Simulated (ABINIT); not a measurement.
# Quasiparticle gap of KI (Cmcm) in ABINIT

Aim: the G0W0 gap of KI (Cmcm) on LDA, step by step.

Method: LDA and many-body steps on it, plane waves, in ABINIT 10.8.3.

## Step 1: Starting point

It takes space group Cmcm (No. 63, orthorhombic). Conventional cell: a = 5.025 Å, b = 8.510 Å, c = 8.677 Å, α = 90.00°, β = 90.00°, γ = 90.00°. Nearest to K lie 6 I at 3.59 to 3.62 Å. Nearest to I lie 6 K at 3.59 to 3.62 Å. Farther neighbours and most contacts between anions are not listed.

The cell and positions are those that the Materials Project relaxed with its own functionals (PBE, PBE+U or r2SCAN), kept fixed. This is not the form that KI usually takes at ambient conditions. Spin-orbit coupling is left out unless a step names it.

## Step 2: Ground state

This step: ABINIT 10.8.3; DFT, LDA, plane waves, norm-conserving pseudopotentials.

The ground-state density comes first.

Contents of run.abi:

```
acell 3*1.0 Angstrom
rprim 
  2.512660000000 -4.255227000000 0.000000000000
  2.512660000000 4.255227000000 0.000000000000
  0.000000000000 0.000000000000 8.676589000000
ntypat 2
znucl 19 53
natom 4
typat 1 1 2 2
xred 
  0.500000000000 0.500000000000 0.500000000000
  0.500000000000 0.500000000000 0.000000000000
  0.840230000000 0.159770000000 0.250000000000
  0.159770000000 0.840230000000 0.750000000000
pp_dirpath "pseudos"
pseudos "K.upf, I.upf"
ecut 32
ngkpt 6 6 4
nshiftk 1
shiftk 0 0 0
kptopt 1
chksymbreak 0
nband 22
occopt 1
tolvrs 1e-10
nstep 60
prtwf 0
optforces 0
optstress 0
indata_prefix "in"
outdata_prefix "out"
tmpdata_prefix "tmp"
```

The run is started by

```sh
$ OMP_NUM_THREADS=1 mpirun -n 8 abinit run.abi > log
```

Numbers of over 12 decimals in the logs are rounded to 6 here.

Log:

```text
.Version 10.8.3 of ABINIT. v10.8.2 released Aug 2026.

 Symmetries : space group Cm c m (# 63); Bravais oC (1-face-center ortho.)
================================================================================
 Values of the parameters that define the memory need of the present run
     intxc =       0    ionmov =       0      iscf =       7    lmnmax =       6
     lnmax =       6     mgfft =      90  mpssoang =       3    mqgrid =    4176
     natom =       4  nloc_mem =       1    nspden =       1   nspinor =       1
    nsppol =       1      nsym =       8    n1xccc =    2501    ntypat =       2
    occopt =       1   xclevel =       1
-    mband =          22        mffmem =           1         mkmem =           5
       mpw =       10862          nfft =      207360          nkpt =          39
================================================================================
  Rough estimation (10% accuracy) of disk space for files :
================================================================================

--------------------------------------------------------------------------------
------------- Echo of variables that govern the present computation ------------
--------------------------------------------------------------------------------
 -outvars: echo values of preprocessed input variables --------
            acell      1.8897261259E+00  1.8897261259E+00  1.8897261259E+00 Bohr

      chksymbreak           0
             ecut      3.20000000E+01 Hartree
-          fftalg         312

              ixc       -1012
              kpt      0.00000000E+00  0.00000000E+00  0.00000000E+00
                       1.66666667E-01  0.00000000E+00  0.00000000E+00
                       3.33333333E-01  0.00000000E+00  0.00000000E+00
                       5.00000000E-01  0.00000000E+00  0.00000000E+00
                       1.66666667E-01  1.66666667E-01  0.00000000E+00
                       3.33333333E-01  1.66666667E-01  0.00000000E+00
                       5.00000000E-01  1.66666667E-01  0.00000000E+00
                      -3.33333333E-01  1.66666667E-01  0.00000000E+00
                      -1.66666667E-01  1.66666667E-01  0.00000000E+00
   [... 28 further rows ...]
                      -3.33333333E-01  3.33333333E-01  5.00000000E-01
                       5.00000000E-01  5.00000000E-01  5.00000000E-01
         kptrlatt        6    0    0      0    6    0      0    0    4
          kptrlen      5.60307785E+01
P           mkmem           5
            natom           4
            nband          22
            ngfft          48      48      90
             nkpt          39
            nstep          60
             nsym           8
           ntypat           2
              occ      2.000000  2.000000  2.000000  2.000000  2.000000  2.000000
                       2.000000  2.000000  2.000000  2.000000  2.000000  2.000000
                       2.000000  2.000000  2.000000  2.000000  0.000000  0.000000
                       0.000000  0.000000  0.000000  0.000000
        optforces           0
        optstress           0
            prtwf           0
            rprim      2.5126600000E+00 -4.2552270000E+00  0.0000000000E+00
[...]
spgroup          63

           tolvrs      1.00000000E-10

             xred      5.0000000000E-01  5.0000000000E-01  5.0000000000E-01
[...]
znucl       19.00000   53.00000

================================================================================

 chkinp: Checking input parameters for consistency.

================================================================================
== DATASET  1 ==================================================================
-   mpi_nproc: 8, omp_nthreads: 1 (-1 if OMP is not activated)

--- !DatasetInfo
iteration_state: {dtset: 1, }
dimensions: {natom: 4, nkpt: 39, mband: 22, nsppol: 1, nspinor: 1, nspden: 1, mpw: 10862, }
cutoff_energies: {ecut:  32.0, pawecutdg:  -1.0, }
electrons: {nelect:   3.20000000E+01, charge:   0.00000000E+00, occopt:   1.00000000E+00, tsmear:   1.00000000E-02, }

 Real(R)+Recip(G) space primitive vectors, cartesian coordinates (Bohr,Bohr^-1):
 R(1)=  4.7482392 -8.0412136  0.0000000  G(1)=  0.1053022 -0.0621797  0.0000000
 R(2)=  4.7482392  8.0412136  0.0000000  G(2)=  0.1053022  0.0621797  0.0000000
 R(3)=  0.0000000  0.0000000 16.3963769  G(3)=  0.0000000  0.0000000  0.0609891
 Unit cell volume ucvol=  1.2520800E+03 bohr^3
 Angles (23,13,12)=  9.00000000E+01  9.00000000E+01  1.18877328E+02 degrees

 getcut: wavevector=  0.0000  0.0000  0.0000  ngfft=  48  48  90
         ecut(hartree)=     32.000   => boxcut(ratio)=   2.01887

--- Pseudopotential description ------------------------------------------------
- K Generated using ONCVPSP code by D. R. Hamann
- 19.00000   9.00000  180309                  znucl, zion, pspdat
12 -1012 2 -1 2170                            pspcod,pspxc,lmax,lloc,mmax
     nproj     2     2     2
  pspatm : epsatm=    8.21740868
         --- l  ekb(1:nproj) -->
[...]
pspatm: atomic psp has been read  and splines computed

- I Generated using ONCVPSP code by D. R. Hamann
- 53.00000   7.00000  180309                  znucl, zion, pspdat
12 -1012 2 -1 1182                            pspcod,pspxc,lmax,lloc,mmax
     nproj     2     2     2
  pspatm : epsatm=   17.18700033
         --- l  ekb(1:nproj) -->
[...]
pspatm: atomic psp has been read  and splines computed

   1.62588218E+03                                ecore*ucvol(ha*bohr**3)
--------------------------------------------------------------------------------

_setup2: Arith. and geom. avg. npw (full set) are   10826.757   10826.745

================================================================================

--- !BeginCycle
iteration_state: {dtset: 1, }
solver: {iscf: 7, nstep: 60, nline: 4, wfoptalg: 0, }
tolerances: {tolvrs: 1.00E-10, }

     iter   Etot(hartree)      deltaE(h)  residm     vres2
 ETOT  1  -86.038185833928    -8.604E+01 5.062E-02 8.967E+01
 ETOT  2  -86.081097789943    -4.291E-02 2.921E-03 2.777E+00
 ETOT  3  -86.081316939376    -2.191E-04 2.367E-03 3.158E-01
 ETOT  4  -86.081327376967    -1.044E-05 1.357E-03 5.350E-02
 ETOT  5  -86.081329678394    -2.301E-06 8.152E-04 3.299E-03
 ETOT  6  -86.081329827995    -1.496E-07 4.132E-04 1.625E-04
 ETOT  7  -86.081329835972    -7.978E-09 2.830E-04 2.481E-06
 ETOT  8  -86.081329836370    -3.982E-10 2.464E-04 8.162E-08
 ETOT  9  -86.081329836378    -7.475E-12 1.484E-04 8.026E-09
 ETOT 10  -86.081329836380    -2.089E-12 1.222E-04 4.414E-10
 ETOT 11  -86.081329836377     2.828E-12 9.298E-05 6.737E-11

 At SCF step   11       vres2   =  6.74E-11 < tolvrs=  1.00E-10 =>converged.

--- !ResultsGS
iteration_state: {dtset: 1, }
comment   : Summary of ground state results
lattice_vectors:
- [  4.7482392,  -8.0412136,   0.0000000, ]
- [  4.7482392,   8.0412136,   0.0000000, ]
- [  0.0000000,   0.0000000,  16.3963769, ]
lattice_lengths: [   9.33846,    9.33846,   16.39638, ]
lattice_angles: [ 90.000,  90.000, 118.877, ] # degrees, (23, 13, 12)
lattice_volume:   1.2520800E+03
convergence: {deltae:  2.828E-12, res2:  6.737E-11, residm:  9.298E-05, diffor:  0.000E+00, }
etotal    :  -8.60813298E+01
entropy   :   0.00000000E+00
fermie    :  -8.63614128E-03
cartesian_stress_tensor: null
pressure_GPa: null
xred      :
- [  5.0000E-01,   5.0000E-01,   5.0000E-01,  K]
- [  5.0000E-01,   5.0000E-01,   0.0000E+00,  K]
- [  8.4023E-01,   1.5977E-01,   2.5000E-01,  I]
- [  1.5977E-01,   8.4023E-01,   7.5000E-01,  I]
cartesian_forces: null
force_length_stats: {min: null, max: null, mean: null, }

 Integrated electronic density in atomic spheres:
 ------------------------------------------------
 Atom  Sphere_radius  Integrated_density
[...]
4        2.00000          2.89484478
================================================================================

 ----iterations are completed or convergence reached----

 Mean square residual over all n,k,spin=   64.250E-08; max=  92.977E-06
 reduced coordinates (array xred) for    4 atoms
       0.500000000000      0.500000000000      0.500000000000
       0.500000000000      0.500000000000      0.000000000000
       0.840230000000      0.159770000000      0.250000000000
       0.159770000000      0.840230000000      0.750000000000
 rms dE/dt=  0.0000E+00; max dE/dt=  0.0000E+00; dE/dt below (all hartree)
    1       0.000000000000      0.000000000000      0.000000000000
    2       0.000000000000      0.000000000000      0.000000000000
    3       0.000000000000      0.000000000000      0.000000000000
    4       0.000000000000      0.000000000000      0.000000000000

 cartesian coordinates (angstrom) at end:
    1      2.512660    -0.000000     4.338294
    2      2.512660    -0.000000     0.000000
    3      2.512660    -2.895512     2.169147
    4      2.512660     2.895512     6.507442
 length scales=  1.889726125908  1.889726125908  1.889726125908 bohr
              =  1.000000000000  1.000000000000  1.000000000000 angstroms
 prteigrs : about to open file out_EIG
 Fermi (or HOMO) energy (hartree) =  -0.00864   Average Vxc (hartree)=  -0.27469
 Eigenvalues (hartree) for nkpt=  39  k points:
 kpt#   1, nband= 22, wtk=  0.00694, kpt=  0.0000  0.0000  0.0000 (reduced coord)
  -1.05345   -1.05329   -0.45947   -0.45359   -0.45352   -0.45318   -0.45307   -0.45273
  -0.39980   -0.39164   -0.05973   -0.02049   -0.01822   -0.01622   -0.01102   -0.00864
   0.11582    0.18162    0.19234    0.22678    0.23267    0.23756
 prteigrs : prtvol=0 or 1, do not print more k-points.

--- !EnergyTerms
iteration_state     : {dtset: 1, }
comment             : Components of total free energy in Hartree
kinetic             :  2.67975502329067E+01
hartree             :  1.97521095525232E+01
xc                  : -2.03822565092043E+01
Ewald energy        : -5.37655179196860E+01
psp_core            :  1.29854494970790E+00
local_psp           : -7.24035455671634E+01
non_local_psp       :  1.26217854245391E+01
total_energy        : -8.60813298363770E+01
total_energy_eV     : -2.34239231474534E+03
band_energy         : -1.16297274636418E+01

== END DATASET(S) ==============================================================
================================================================================

 -outvars: echo values of variables after computation  --------
           etotal     -8.6081329836E+01
            nband          22
             nkpt          39
          spgroup          63
 [... the other variables as echoed above ...]

 Calculation completed.
```

The job ended after 78 s (8 MPI ranks of Arm Neoverse N1, shared host; peak memory 0.97 GiB).

This step gave:

- total energy: -2342.3923 eV
- gap: 3.387 eV
- k of the valence top: 0, 0, 0
- k of the conduction bottom: 0, 0, 0
- least direct gap: 3.387 eV

The gap is direct, at Γ.

## Step 3: Empty states on the mesh, 3×3×1 mesh, 150 bands

The sums over transitions need many empty states on a uniform mesh; this step solves for them.

run.abi: that of step 2 with these lines changed.

```diff
@@ -17,3 +17,3 @@
 ecut 32
-ngkpt 6 6 4
+ngkpt 3 3 1
 nshiftk 1
@@ -22,9 +22,10 @@
 chksymbreak 0
-nband 22
-occopt 1
-tolvrs 1e-10
+iscf -2
+irdden 1
+istwfk *1
+nband 150
+nbdbuf 12
+tolwfr 1e-09
 nstep 60
-prtwf 0
-optforces 0
-optstress 0
+prtvol 0
 indata_prefix "in"
```

Log:

```text
.Version 10.8.3 of ABINIT. v10.8.2 released Aug 2026.

 Symmetries : space group Cm c m (# 63); Bravais oC (1-face-center ortho.)
[... echo of the input left out ...]
== DATASET  1 ==================================================================
-   mpi_nproc: 8, omp_nthreads: 1 (-1 if OMP is not activated)
-    --> not optimal distribution: autoparal keyword recommended in input file <--

--- !DatasetInfo
iteration_state: {dtset: 1, }
dimensions: {natom: 4, nkpt: 4, mband: 150, nsppol: 1, nspinor: 1, nspden: 1, mpw: 10852, }
cutoff_energies: {ecut:  32.0, pawecutdg:  -1.0, }
electrons: {nelect:   3.20000000E+01, charge:   0.00000000E+00, occopt:   1.00000000E+00, tsmear:   1.00000000E-02, }

 Real(R)+Recip(G) space primitive vectors, cartesian coordinates (Bohr,Bohr^-1):
 R(1)=  4.7482392 -8.0412136  0.0000000  G(1)=  0.1053022 -0.0621797  0.0000000
 R(2)=  4.7482392  8.0412136  0.0000000  G(2)=  0.1053022  0.0621797  0.0000000
 R(3)=  0.0000000  0.0000000 16.3963769  G(3)=  0.0000000  0.0000000  0.0609891
 Unit cell volume ucvol=  1.2520800E+03 bohr^3
 Angles (23,13,12)=  9.00000000E+01  9.00000000E+01  1.18877328E+02 degrees

 getcut: wavevector=  0.0000  0.0000  0.0000  ngfft=  48  48  90
         ecut(hartree)=     32.000   => boxcut(ratio)=   2.01887

--- Pseudopotential description ------------------------------------------------
- K Generated using ONCVPSP code by D. R. Hamann
- 19.00000   9.00000  180309                  znucl, zion, pspdat
12 -1012 2 -1 2170                            pspcod,pspxc,lmax,lloc,mmax
     nproj     2     2     2
  pspatm : epsatm=    8.21740868
         --- l  ekb(1:nproj) -->
             0   10.940065    0.829722
             1    4.437415    0.568178
             2   -3.386874   -1.066382
 pspatm: atomic psp has been read  and splines computed

- I Generated using ONCVPSP code by D. R. Hamann
- 53.00000   7.00000  180309                  znucl, zion, pspdat
12 -1012 2 -1 1182                            pspcod,pspxc,lmax,lloc,mmax
     nproj     2     2     2
  pspatm : epsatm=   17.18700033
         --- l  ekb(1:nproj) -->
[...]
pspatm: atomic psp has been read  and splines computed

--------------------------------------------------------------------------------

================================================================================
 prteigrs : about to open file out_EIG
 Non-SCF case, kpt    1 (  0.00000  0.00000  0.00000), residuals and eigenvalues=
  7.31E-10  9.19E-10  2.71E-10  2.94E-10  2.09E-10  7.78E-10  9.71E-10  5.45E-10
  3.90E-10  4.13E-10  7.67E-10  7.13E-10  6.15E-10  5.96E-10  5.30E-10  6.08E-10
  7.02E-10  4.01E-10  3.93E-10  3.22E-10  2.66E-10  2.11E-10  1.80E-10  9.27E-10
[...]
1.69E-06  5.89E-05  7.00E-05  1.76E-05  5.26E-05  3.35E-04
 -1.0535E+00 -1.0533E+00 -4.5947E-01 -4.5359E-01 -4.5352E-01 -4.5318E-01
 -4.5307E-01 -4.5273E-01 -3.9980E-01 -3.9164E-01 -5.9727E-02 -2.0488E-02
[...]
1.5571E+00  1.5634E+00  1.5639E+00  1.5727E+00  1.5748E+00  1.5868E+00
 prteigrs : prtvol=0 or 1, do not print more k-points.

--- !ResultsGS
iteration_state: {dtset: 1, }
comment   : Summary of ground state results
lattice_vectors:
- [  4.7482392,  -8.0412136,   0.0000000, ]
- [  4.7482392,   8.0412136,   0.0000000, ]
- [  0.0000000,   0.0000000,  16.3963769, ]
lattice_lengths: [   9.33846,    9.33846,   16.39638, ]
lattice_angles: [ 90.000,  90.000, 118.877, ] # degrees, (23, 13, 12)
lattice_volume:   1.2520800E+03
convergence: {deltae:  0.000E+00, res2:  0.000E+00, residm:  9.969E-10, diffor:  0.000E+00, }
etotal    :  -8.60813298E+01
entropy   :   0.00000000E+00
fermie    :  -8.63614128E-03
cartesian_stress_tensor: null
pressure_GPa: null
xred      :
- [  5.0000E-01,   5.0000E-01,   5.0000E-01,  K]
- [  5.0000E-01,   5.0000E-01,   0.0000E+00,  K]
- [  8.4023E-01,   1.5977E-01,   2.5000E-01,  I]
- [  1.5977E-01,   8.4023E-01,   7.5000E-01,  I]
cartesian_forces: null
force_length_stats: {min: null, max: null, mean: null, }

 Integrated electronic density in atomic spheres:
 ------------------------------------------------
 Atom  Sphere_radius  Integrated_density
[...]
================================================================================

 ----iterations are completed or convergence reached----

 Mean square residual over all n,k,spin=   52.491E-11; max=  99.686E-11
 reduced coordinates (array xred) for    4 atoms
[...]
0.840230000000      0.159770000000      0.250000000000
       0.159770000000      0.840230000000      0.750000000000

 cartesian coordinates (angstrom) at end:
    1      2.512660    -0.000000     4.338294
    2      2.512660    -0.000000     0.000000
    3      2.512660    -2.895512     2.169147
    4      2.512660     2.895512     6.507442
 length scales=  1.889726125908  1.889726125908  1.889726125908 bohr
              =  1.000000000000  1.000000000000  1.000000000000 angstroms
 prteigrs : about to open file out_EIG
 Eigenvalues (hartree) for nkpt=   4  k points:
 kpt#   1, nband=150, wtk=  0.11111, kpt=  0.0000  0.0000  0.0000 (reduced coord)
[...]
1.36322    1.37123    1.38207    1.38621    1.38750    1.39903    1.40238    1.40665
   1.41844    1.46557    1.46965    1.48083    1.51034    1.52533    1.52798    1.54982
   1.55705    1.56345    1.56391    1.57267    1.57484    1.58676
 prteigrs : prtvol=0 or 1, do not print more k-points.

== END DATASET(S) ==============================================================
================================================================================

 -outvars: echo values of variables after computation  --------
            nband         150
             nkpt           4
          spgroup          63
 [... the other variables as echoed above ...]

 Calculation completed.
```

The job ended after 1.7 min (8 MPI ranks; peak memory 0.77 GiB; 13 min of CPU time).

Numbers from this step:

| Quantity | Value |
| --- | --- |
| gap | 3.387 eV |
| k of the valence top | 0, 0, 0 |
| k of the conduction bottom | 0, 0, 0 |
| least direct gap | 3.387 eV |
| k points computed | 4 |
| lowest point of the top converged band, above the valence top | 40.12 eV |

On this mesh the gap is 3.387 eV.

(Continued in part 2 of 2.)

[Paths, hosts, dates, memory and timing lines, banners, echoed tables and standing remarks are left out of the program output.]

[Logs are printed without paths, hosts, clocks, repeated set-up lines and the standing remarks that a program may print on its own settings, such as how far it seeks lower states.]

[Runs of the session that timed out or met a known fault of the program may be left out.]

[Hosts, paths, dates, database ids (printed as entryN), source tags and the programs' standing remarks are cut or masked in the printed files.]

[G0W0 gaps are taken among the corrected bands and points alone; a level outside them can change the order at an edge.]

[Where the unnamed code stands beside ABINIT at settings called matched, ABINIT's density can come from a denser mesh and the files from another edition; pairs whose starting gaps differed by over 0.03 eV were left out, so agreement reads better than it is.]
